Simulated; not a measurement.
# Quasiparticle gap of Zr3N4 (I-43d), part 2 of 2

How far does one-shot GW move the PBE gap of Zr3N4 (I-43d)?

PBE, then G0W0 on it, plane waves, PAW. Known limits of the many-body steps: finite bands, screening cutoff and k mesh; no spin-orbit coupling in G0W0.

So far. Step 2 (Bands along the symmetry lines): Over mesh and path the gap is 0.689 eV, direct, at k = Γ.

In doubt: masses and optical values from hybrid runs of this build are listed as unsure (in some of the runs), which bears on the screening that GW takes from such a start.

## (3) One-shot GW

G0W0 replaces the xc potential by a self-energy built once from the orbitals of the start. Levels are corrected in the window of bands that the input names, at points of the mesh.

This step: G0W0 on PBE, plane waves, PAW; PAW set soft_1.

input.yaml reads:

```yaml
crystal:
  lattice:
    - [-3.37, 3.37, 3.37]
    - [3.37, -3.37, 3.37]
    - [3.37, 3.37, -3.37]
  atoms:
    - { symbol: Zr, position: [0.25, 0.625, 0.375] }
    - { symbol: Zr, position: [0.375, 0.25, 0.625] }
    - { symbol: Zr, position: [0.75, 0.875, 0.125] }
    - { symbol: Zr, position: [0.125, 0.75, 0.875] }
    - { symbol: Zr, position: [0.625, 0.375, 0.25] }
    - { symbol: Zr, position: [0.875, 0.125, 0.75] }
    - { symbol: "N", position: [0.126, 0.126, 0.126] }
    - { symbol: "N", position: [0.874, 0.5, 0.0] }
    - { symbol: "N", position: [0.5, 0.0, 0.374] }
    - { symbol: "N", position: [0.0, 0.874, 0.5] }
    - { symbol: "N", position: [0.374, 0.5, 0.0] }
    - { symbol: "N", position: [0.626, 0.626, 0.626] }
    - { symbol: "N", position: [0.0, 0.374, 0.5] }
    - { symbol: "N", position: [0.5, 0.0, 0.874] }
kpoints:
  mp_grid: { grid: [4, 4, 4] }
hamiltonian:
  xc: pbe
  pseudopotentials: { kind: paw, paw: { folder: soft_1 } }
scf:
  occupations: { method: fixed }
gw:
  n_empty_bands: 839
  ecut_chi: 180.0
  qp_bands: [v4, c4]
  qp_kpoints: band_edges
  screening: { model: contour_deformation }
```

Command:

```
$ dft run input.yaml --threads 2 --pin off --max-ram 73728MiB --backend cuda --events-out ev --progress --plain --runs-dir out --devices 1 --max-vram 13GiB
```

Numbers of over 12 decimals in the logs are rounded to 6 here.

The program printed:

```text
GPUs: using 1 of 1 available (devices: 1).
[...]
GPU FFT provider: cuFFT
GPU libraries: cuBLAS 13.8.2, cuFFT 12.4.0, cuSOLVER 12.3.4
Crystal: 14 atoms, lattice volume = 153.091 Å³
Basis set: ecut = 420 eV, 3043 PW (Γ)
Bands: 70, of which v1, the nominal top of the filled ones, is band 56 counted from 1 (55 counted from 0)
Symmetry: 24 space group operations
[...]
k-points: 8 of 64 (time reversal used)
[...]
GPU buffer pool allocated for 64000 grid points (all kernels)
[...]
SCF iter   1: F=—  HF=-28197.921398 eV  |F-HF|=—  |Δ(HF+E_count)|=         —  Δρ=7.53e-2  dr2=1.05e1  ethr=3.10e-3  ⟨swp⟩=3.9  Hψ=1762  notcnv=0  defer=76
[...]
SCF iter   8: F=-28195.909251 eV  HF=-28195.909251 eV  |F-HF|=5.24e-10  |Δ(HF+E_count)|=   3.42e-8  Δρ=1.66e-6  dr2=2.89e-9  ethr=8.93e-11  ⟨swp⟩=10.0  Hψ=1884  notcnv=0
SCF 1 converged in 8 iterations: F = -28195.909251 eV  dr2 = 2.89e-9
[...]
NSCF: frozen V_eff on 8 k-points
the band table was solved once the SCF had ended and its energy, with any forces and stress, was formed, with the checks that follow a solve (2042 applications of the Hamiltonian). They found nothing against the state; the energy, forces and stress were not computed again (output.eigenvalues in the input reference)
[...]
G₀W₀ screening: q 1/8
[... further progress lines ...]
SCF converged after 8 iterations
Free energy (F): -28195.909251 eV
[...]
Internal energy: -28195.909251 eV  (E = F + TS)
E sigma→0 (E₀):  -28195.909251 eV
Fermi energy:    16.198239 eV
[...]
--- Band table (eV; the first three rows and the last of 8) ---
  k-point 0: bands = [... 52 lower, 14.9531, 16.1982, 16.1982, 16.1982, 16.8877, 16.8877, 17.7006, 17.7006, ... 10 higher]
  k-point 1: bands = [... 52 lower, 14.9155, 15.3059, 15.6773, 15.8969, 17.6061, 17.7159, 18.2277, 18.2428, ... 10 higher]
  k-point 2: bands = [... 52 lower, 14.6710, 14.6710, 15.2926, 15.2926, 18.4557, 18.4557, 18.5397, 18.5397, ... 10 higher]
  k-point 7: bands = [... 52 lower, 15.6430, 15.6430, 15.6430, 15.6430, 19.6000, 19.6000, 19.6000, 19.6000, ... 10 higher]
--- G₀W₀: contour deformation, 8 samples at zero and on the imaginary axis and 2 off it, 64 q-points, 839 empty bands' worth ---
  eigenvalues of the whole cell's RPA ε∞ on this k-mesh (on a slab, of 1 + 4πα/V) = 11.8691, 11.8691, 11.8691; static W/v taken at q = 0 is 0.084253
  bands read: the sum over 895 bands ends inside a degenerate multiplet in 5 slots, whose members it reads at an even weight; the widest, k=7: bands 893 to 898 (counted from 1) at 3/6 each
  gw.qp_kpoints: band_edges: 7 of 8 stored k-points solved, in 1 pass; an edge of the gap read off the rows below is read off those points alone
    valence top: of the k-points left out ik 4 came nearest to being solved in a further pass, in band 56 (counted from 1, as in the quasiparticle table): it holds the edge there only if its correction is more favourable than any solved in that band by at least 1.348 eV; those differ by 0.054 eV
    conduction bottom: of the k-points left out ik 4 came nearest to being solved in a further pass, in band 57 (counted from 1, as in the quasiparticle table): it holds the edge there only if its correction is more favourable than any solved in that band by at least 1.655 eV; those differ by 0.118 eV
    ik  band        ε_KS         Σx   Σc(E_QP)       V_xc       Z   E_QP_lin       E_QP  E_QP is
     0    53     14.9531   -20.8980     2.7467   -17.8445  0.7483    14.6449    14.6462  root
     0    54     16.1982   -21.1376     2.3755   -18.5429  0.7548    15.9786    15.9791  root
     0    55     16.1982   -21.1376     2.3755   -18.5429  0.7548    15.9786    15.9791  root
     0    56     16.1982   -21.1376     2.3755   -18.5429  0.7548    15.9786    15.9791  root
     0    57     16.8877   -11.1324    -4.5475   -16.0254  0.7960    17.2343    17.2332  root
     0    58     16.8877   -11.1324    -4.5475   -16.0254  0.7960    17.2343    17.2332  root
     0    59     17.7006   -11.3955    -4.8011   -16.5961  0.7917    18.1017    18.1001  root
     0    60     17.7006   -11.3955    -4.8011   -16.5961  0.7917    18.1017    18.1001  root
     1    53     14.9155   -20.6058     2.6100   -17.6998  0.7497    14.6181    14.6194  root
     1    54     15.3059   -20.9138     2.6627   -17.9652  0.7497    15.0189    15.0200  root
     1    55     15.6773   -20.8781     2.4642   -18.1682  0.7534    15.4308    15.4316  root
     1    56     15.8969   -20.8048     2.3220   -18.2532  0.7551    15.6668    15.6674  root
     1    57     17.6061   -11.8325    -4.5350   -16.7385  0.7870    17.9785    17.9772  root
     1    58     17.7159   -11.6762    -4.6830   -16.7475  0.7873    18.1057    18.1042  root
     1    59     18.2277   -11.7585    -4.8632   -17.0334  0.7829    18.6414    18.6394  root
     1    60     18.2428   -11.6635    -4.9349   -17.0251  0.7851    18.6717    18.6696  root
     2    53     14.6710   -20.6189     2.6919   -17.6424  0.7469    14.3852    14.3864  root
     2    54     14.6710   -20.6189     2.6919   -17.6424  0.7469    14.3852    14.3864  root
     2    55     15.2926   -20.4456     2.3694   -17.8146  0.7537    15.0302    15.0310  root
     2    56     15.2926   -20.4456     2.3694   -17.8146  0.7537    15.0302    15.0310  root
     2    57     18.4557   -12.0125    -4.9525   -17.4079  0.7796    18.9010    18.8986  root
     2    58     18.4557   -12.0125    -4.9525   -17.4079  0.7796    18.9010    18.8986  root
     2    59     18.5397   -12.4376    -4.6125   -17.4533  0.7742    18.9448    18.9429  root
     2    60     18.5397   -12.4376    -4.6125   -17.4533  0.7742    18.9448    18.9429  root
     3    53     14.6959   -20.4616     2.6101   -17.5597  0.7482    14.4029    14.4042  root
     3    54     14.7151   -20.6419     2.6808   -17.6718  0.7469    14.4244    14.4257  root
     3    55     15.2560   -20.6435     2.5123   -17.8634  0.7518    14.9874    14.9883  root
     3    56     15.4340   -20.8156     2.5224   -18.0287  0.7522    15.1685    15.1695  root
     3    57     18.1876   -11.7107    -4.8602   -16.9825  0.7827    18.6011    18.5992  root
     3    58     18.4617   -12.0091    -4.8591   -17.2924  0.7789    18.8880    18.8858  root
     3    59     18.5537   -11.9116    -5.0372   -17.3959  0.7779    19.0032    19.0008  root
     3    60     18.6679   -12.1962    -4.8873   -17.5223  0.7742    19.1091    19.1067  root
     5    53     15.0202   -20.5336     2.5303   -17.7086  0.7520    14.7242    14.7254  root
     5    54     15.0202   -20.5336     2.5303   -17.7086  0.7520    14.7242    14.7254  root
     5    55     15.7047   -20.7543     2.3723   -18.1326  0.7549    15.4545    15.4552  root
     5    56     15.7047   -20.7543     2.3723   -18.1326  0.7549    15.4545    15.4552  root
     5    57     18.0122   -12.1288    -4.5184   -17.0161  0.7811    18.3824    18.3810  root
     5    58     18.4919   -11.9711    -4.9879   -17.4166  0.7804    18.9519    18.9495  root
     5    59     18.5014   -12.0600    -4.8777   -17.3684  0.7778    18.9343    18.9321  root
     5    60     18.5014   -12.0600    -4.8777   -17.3684  0.7778    18.9343    18.9321  root
[...]
6    57     18.7097   -12.1127    -4.8987   -17.4381  0.7752    19.1387    19.1364  root
     6    58     18.7097   -12.1127    -4.8987   -17.4381  0.7752    19.1387    19.1364  root
     6    59     19.0214   -12.5098    -4.8661   -17.8182  0.7685    19.4664    19.4638  root
     6    60     19.0214   -12.5098    -4.8661   -17.8182  0.7685    19.4664    19.4638  root
     7    53     15.6430   -20.8231     2.4464   -18.1061  0.7548    15.3715    15.3724  root
     7    54     15.6430   -20.8231     2.4464   -18.1061  0.7548    15.3715    15.3724  root
     7    55     15.6430   -20.8231     2.4464   -18.1061  0.7548    15.3715    15.3724  root
     7    56     15.6430   -20.8231     2.4464   -18.1061  0.7548    15.3715    15.3724  root
     7    57     19.6000   -12.4503    -5.1278   -18.0415  0.7607    20.0668    20.0633  root
     7    58     19.6000   -12.4503    -5.1278   -18.0415  0.7607    20.0668    20.0633  root
     7    59     19.6000   -12.4503    -5.1278   -18.0415  0.7607    20.0668    20.0633  root
     7    60     19.6000   -12.4503    -5.1278   -18.0415  0.7607    20.0668    20.0633  root
```

Run time: 68 s. Hardware: 1 × NVIDIA H100 80GB HBM3 (shared by 6 runs) with 2 threads of AMD EPYC 7R13 (Zen 3), shared host; peak memory 2.8 GiB.

This step gave:

* bands summed: 895
* RPA ε∞ on this mesh (eigenvalues): 11.87, 11.87, 11.87
* plane waves in the screening matrix: 887
* q-points in the mesh: 64
* G0W0 gap over the corrected points: 1.254 eV
* k of the valence top: 0, 0, 0
* k of the conduction bottom: 0, 0, 0
* starting gap on the mesh: 0.6894 eV
* Z at the valence top: 0.7548
* Z at the conduction bottom: 0.7960
* least direct G0W0 gap over the corrected points: 1.254 eV

Over 7 of 8 irreducible mesh points the G0W0 gap is 1.254 eV, direct, at k = Γ. The PBE gap of this run on the mesh is 0.689 eV. The two states that bound the G0W0 gap lie that far apart at the start, so the correction of the gap is 1.254 − 0.689 = +0.565 eV. The start of this run differs from the step before in mesh (6×6×6 and 4×4×4).

Labels follow the order of the start: v1 is the top filled band, c1 the lowest empty one; levels that stay degenerate share a row, the window can cut a multiplet, doubted levels are not marked in this list, bands outside the window were not corrected, and the list may be a part of the corrected levels. Levels before and after the correction, in eV, zero at the valence-band top of each column:

|  | conduction bottom | valence top |
| --- | --- | --- |
| Kohn-Sham | 0.69 | 0.00 |
| G0W0 | 1.25 | 0.00 |

|  | level | occupation | energy (eV) |
| --- | --- | --- | --- |
| Kohn-Sham | Γ v4 | 2 | -1.245 |
| Kohn-Sham | Γ v3-v1 | 2 | 0.000 |
| Kohn-Sham | Γ c1-c2 | 0 | 0.689 |
| Kohn-Sham | Γ c3-c4 | 0 | 1.502 |
| G0W0 | Γ v4 | 2 | -1.333 |
| G0W0 | Γ v3-v1 | 2 | 0.000 |
| G0W0 | Γ c1-c2 | 0 | 1.254 |
| G0W0 | Γ c3-c4 | 0 | 2.121 |

The parts of the quasiparticle energy for the two states that bound the G0W0 gap, in eV on the run's own scale (QP = start + Σx + Σc − Vxc, with Σc at the quasiparticle energy):

| edge | k | band | start | Σx | Σc | Vxc | Z | QP |
| --- | --- | --- | --- | --- | --- | --- | --- | --- |
| valence top | Γ | 54 | 16.198 | −21.138 | 2.376 | −18.543 | 0.755 | 15.979 |
| conduction bottom | Γ | 57 | 16.888 | −11.132 | −4.548 | −16.025 | 0.796 | 17.233 |

## (4) Spin-orbit coupling in PBE

This run has two-component orbitals with spin-orbit coupling.

This step: DFT, PBE with spin-orbit coupling, plane waves, PAW; PAW set soft_1.

input.yaml, as its differences from that of step 3:

```diff
@@ -21,13 +21,20 @@
 kpoints:
-  mp_grid: { grid: [4, 4, 4] }
+  mp_grid: { grid: [6, 6, 6] }
+  band_path:
+    path:
+      - [0.0, 0.0, 0.0]
+      - [0.5, -0.5, 0.5]
+      - [0.0, 0.0, 0.5]
+      - [0.25, 0.25, 0.25]
+    npoints: 1
 hamiltonian:
   xc: pbe
-  pseudopotentials: { kind: paw, paw: { folder: soft_1 } }
+  pseudopotentials: { kind: paw_fr, paw: { folder: soft_1 } }
 scf:
-  occupations: { method: fixed }
-gw:
-  n_empty_bands: 839
-  ecut_chi: 180.0
-  qp_bands: [v4, c4]
-  qp_kpoints: band_edges
-  screening: { model: contour_deformation }
+  occupations: { method: fermi_dirac, width: 0.02 }
+  n_extra_bands: 16
+magnetization:
+  noncollinear: true
+  spin_orbit: true
+output:
+  eigenvalues: true
```

The program printed:

```text
[...]
GPUs: using 1 of 1 available (devices: 1).
[...]
non-collinear run that drives no moment, with spin-orbit: no starting moment large enough to seed its density (crystal.atoms[].spin), no starting occupations that ask for one, no magnetisation constraint and no magnetic field, so the semilocal B_xc is pinned to zero
[...]
GPU FFT provider: cuFFT
GPU libraries: cuBLAS 13.8.2, cuFFT 12.4.0, cuSOLVER 12.3.4
Crystal: 14 atoms, lattice volume = 153.091 Å³
Basis set: ecut = 420 eV, 3043 PW (Γ)
Bands: 128, of which v1, the nominal top of the filled ones, is band 112 counted from 1 (111 counted from 0)
Symmetry: 24 space group operations + 24 with time reversal
[...]
k-points: 16 of 216 (time reversal used)
Projection manifold: j_resolved (fully-relativistic pseudo-atomic orbitals)
[...]
GPU buffer pool allocated for 64000 grid points (all kernels)
[...]
SCF iter   1: F=—  HF=-28203.061908 eV  |F-HF|=—  |Δ(HF+E_count)|=         —  Δρ=7.54e-2  dr2=1.05e1  dr2_m=0.00e0 (ungated)  ethr=3.10e-3  |M|=0.00e0 ∫|m|=0.00e0 μB  |m|>n=0.0e0 m-floor=0.0e0 τ_xc=0.0e0  β_m=0.30  ⟨swp⟩=4.8  Hψ=9256  notcnv=0
[...]
spin=Noncollinear: Resta preconditioning applied to the charge; magnetization (m_x, m_y, m_z) channels mix plain (no charge-response kernel on spin).
[...]
SCF converged after 8 iterations
Magnetization: |M| = 0.0000 μB,  M = (+0.0000, +0.0000, +0.0000) μB
Absolute magnetization: 0.0000 μB (∫|m|)
  site 0: m = (+0.0000, +0.0000, +0.0000) μB, |m| = 0.0000 μB  (R = 0.90 Å)
  site 1: m = (+0.0000, +0.0000, +0.0000) μB, |m| = 0.0000 μB  (R = 0.90 Å)
  site 2: m = (+0.0000, +0.0000, +0.0000) μB, |m| = 0.0000 μB  (R = 0.90 Å)
  site 3: m = (+0.0000, +0.0000, +0.0000) μB, |m| = 0.0000 μB  (R = 0.90 Å)
  site 4: m = (+0.0000, +0.0000, +0.0000) μB, |m| = 0.0000 μB  (R = 0.90 Å)
  site 5: m = (+0.0000, +0.0000, +0.0000) μB, |m| = 0.0000 μB  (R = 0.90 Å)
  site 6: m = (+0.0000, +0.0000, +0.0000) μB, |m| = 0.0000 μB  (R = 0.90 Å)
  site 7: m = (+0.0000, +0.0000, +0.0000) μB, |m| = 0.0000 μB  (R = 0.90 Å)
  site 8: m = (+0.0000, +0.0000, +0.0000) μB, |m| = 0.0000 μB  (R = 0.90 Å)
  site 9: m = (+0.0000, +0.0000, +0.0000) μB, |m| = 0.0000 μB  (R = 0.90 Å)
  site 10: m = (+0.0000, +0.0000, +0.0000) μB, |m| = 0.0000 μB  (R = 0.90 Å)
  site 11: m = (+0.0000, +0.0000, +0.0000) μB, |m| = 0.0000 μB  (R = 0.90 Å)
  site 12: m = (+0.0000, +0.0000, +0.0000) μB, |m| = 0.0000 μB  (R = 0.90 Å)
  site 13: m = (+0.0000, +0.0000, +0.0000) μB, |m| = 0.0000 μB  (R = 0.90 Å)
Free energy (F): -28201.042073 eV
[...]
Internal energy: -28201.042073 eV  (E = F + TS)
E sigma→0 (E₀):  -28201.042073 eV
Fermi energy:    16.555306 eV
[...]
--- Band table (eV; the first three rows and the last of 16) ---
  k-point 0: bands = [... 108 lower, 16.2232, 16.2232, 16.2232, 16.2232, 16.8871, 16.8871, 16.8871, 16.8871, ... 12 higher]
  k-point 1: bands = [... 108 lower, 15.9565, 15.9570, 16.0714, 16.0738, 17.2545, 17.2698, 17.3192, 17.3359, ... 12 higher]
  k-point 2: bands = [... 108 lower, 15.3405, 15.3441, 15.6902, 15.6902, 17.9586, 17.9774, 18.0603, 18.0914, ... 12 higher]
  k-point 15: bands = [... 108 lower, 15.6438, 15.6438, 15.6438, 15.6438, 19.5892, 19.5892, 19.5892, 19.5892, ... 12 higher]
```

Elapsed: 6.4 s, on 1 × NVIDIA H100 80GB HBM3 (shared by 6 runs) with 2 threads; peak memory 0.99 GiB.

This step gave:

```yaml
gap: 0.6638 eV
valence_top_at: Γ
conduction_bottom_at: Γ
least_direct_gap: 0.6638 eV
```

Over mesh and listed points the gap is 0.664 eV, direct, at k = Γ. PBE+SOC against PBE: 0.664 − 0.689 = −0.025 eV, with the same mesh, set of files (read in its fully relativistic form for the spin-orbit run) and cutoff, and both edges at the same k points. The spin-orbit run sees mesh and listed points alone, so its gap is an upper bound: the coupling can move an edge off these points, the more so as this crystal has no centre of inversion, and the change over the zone, its sign included where it is small, is not known.

## (5) Side by side

Each gap is the least one over the points named; times are wall times on shared hosts, not benchmarks. A G0W0 time includes the run's own self-consistent start. Runs with listed points see these and the mesh alone, so an edge that moves elsewhere is missed. Rows marked * are further runs, not shown as steps, whose inputs differ from the G0W0 step on the same start in the columns given; solver thresholds can differ too.

| level | mesh | files, cutoff | bands summed, screening | points | gap (eV) | valence top | conduction bottom | least direct gap (eV) | time |
| --- | --- | --- | --- | --- | --- | --- | --- | --- | --- |
| PBE | 6×6×6 | soft_1 PAW, 420 eV | - | mesh and path | 0.689 | Γ | Γ | 0.689 | 9.9 s |
| PBE+SOC | 6×6×6 | soft_1 PAW, 420 eV | - | mesh and listed points | 0.664 | Γ | Γ | 0.664 | 6.4 s |
| G0W0@PBE* | 4×4×4 | soft_1 PAW, 420 eV | 193, 54 eV | 7 of 8 irreducible mesh points | 1.026 | Γ | Γ | 1.026 | 9.5 s |
| G0W0@PBE* | 4×4×4 | soft_1 PAW, 420 eV | 446, 108 eV | 7 of 8 irreducible mesh points | 1.120 | Γ | Γ | 1.120 | 20 s |
| G0W0@PBE | 4×4×4 | soft_1 PAW, 420 eV | 895, 180 eV | 7 of 8 irreducible mesh points | 1.254 | Γ | Γ | 1.254 | 68 s |
| G0W0@PBE* | 2×2×2 | soft_1 PAW, 420 eV | 446, 108 eV | all 3 irreducible mesh points | 1.100 | Γ | Γ | 1.100 | 7.2 s |
| G0W0@PBE* | 4×4×4 | soft_1 PAW, 420 eV | 446, 108 eV, plasmon pole | 7 of 8 irreducible mesh points | 1.059 | Γ | Γ | 1.059 | 34 s |

## (6) Outcome

| Property | Result |
| --- | --- |
| PBE gap over mesh and path | 0.689 eV, direct, at k = Γ |
| G0W0@PBE gap over 7 of 8 irreducible mesh points | 1.254 eV, direct, at k = Γ |
| PBE+SOC gap over mesh and listed points | 0.664 eV |
| GW settings | 4×4×4 mesh, 839 empty bands, screening to 180 eV, PAW set soft_1 files |
| known limits | finite bands, screening cutoff and k mesh; no spin-orbit coupling in G0W0 |

**Reading.** Over 7 of 8 irreducible mesh points the G0W0 gap is 1.254 eV, direct, at k = Γ. The PBE gap of this run on the mesh is 0.689 eV. The two states that bound the G0W0 gap lie that far apart at the start, so the correction of the gap is 1.254 − 0.689 = +0.565 eV. The valence state moves by 15.979 − 16.198 = −0.219 eV and the conduction state by 17.233 − 16.888 = +0.345 eV, on the run's own scale; with 193 bands the edge states move by +0.628 and +0.964 eV, so the split between the edges depends on the bands and cutoff. Both edges that PBE shows over mesh and path lie at k points where levels were corrected. Levels at other points were not corrected, so a lower G0W0 gap elsewhere in the zone is not ruled out. From 193 bands and 54 eV to 895 bands and 180 eV the gap moves by 1.254 − 1.026 = +0.228 eV (rung by rung 1.026, 1.120, 1.254 eV); bands and screening cutoff rise together, so their parts are not told apart. A line in one over the bands through the two highest rungs gives 1.254 + (1.254 − 1.120) × 446 / (895 − 446) = 1.387 eV, and through the pair below 1.120 + (1.120 − 1.026) × 193 / (446 − 193) = 1.192 eV. The two differ by 0.195 eV, not under the 0.030 eV asked, so the law does not hold well over these rungs and the limit is not known. With the 2×2×2 mesh in place of the 4×4×4 mesh and all else as in the G0W0@PBE row with 446 bands, the gap differs by 1.100 − 1.120 = −0.020 eV, and that of the start by 0.689 − 0.689 = +0.000 eV. With the plasmon pole model in place of the contour deformation model and all else as in the G0W0@PBE row with 446 bands, the gap differs by 1.059 − 1.120 = −0.061 eV. G0W0 on other starts in this series, not shown as steps and not all at these settings: 1.363 eV on HSE06 (4×4×4, soft_1 PAW, 446 bands, 108 eV) and 1.183 eV on LDA (4×4×4, soft_1 PAW, 446 bands, 108 eV). PBE+SOC against PBE: 0.664 − 0.689 = −0.025 eV, with the same mesh, set of files (read in its fully relativistic form for the spin-orbit run) and cutoff, and both edges at the same k points. The spin-orbit run sees mesh and listed points alone, so its gap is an upper bound: the coupling can move an edge off these points, the more so as this crystal has no centre of inversion, and the change over the zone, its sign included where it is small, is not known. What spin-orbit coupling does to the G0W0 levels was not computed, so no sum with the G0W0 gap is formed. The G0W0 runs are scalar-relativistic. G0W0@PBE runs of this series with other atomic data on the same mesh, not shown as steps, give 1.117 eV (hard PAW, 870 eV, 446 bands, screening to 108 eV; the table's row with the same empty bands and screening cutoff has 1.120 eV); where bands and cutoffs differ too, the part of the files is not isolated.

[Paths, hosts, dates, memory and timing lines, banners, echoed tables and standing remarks are left out of the program output.]

[Logs are printed without paths, hosts, clocks, repeated set-up lines and the standing remarks that a program may print on its own settings, such as how far it seeks lower states.]

[Runs of the session that timed out or met a known fault of the program may be left out.]

[Cells called generated may have been cut or substituted from an entry of the Crystallography Open Database or the Materials Project.]

[Hosts, paths, dates, database ids (printed as entryN), source tags and the programs' standing remarks are cut or masked in the printed files.]

[Where an RPA ε∞ is given, it is that of the G0W0 mesh and is not shown converged in it. Names of k-points follow the symmetry that the program found, which can be lower than the space group named. Band edges on a path are those of the sampled points; other points can move an edge, and change direct to indirect where valleys lie close.]

[Hybrid gaps are those of their k-mesh and are not shown converged in it.]
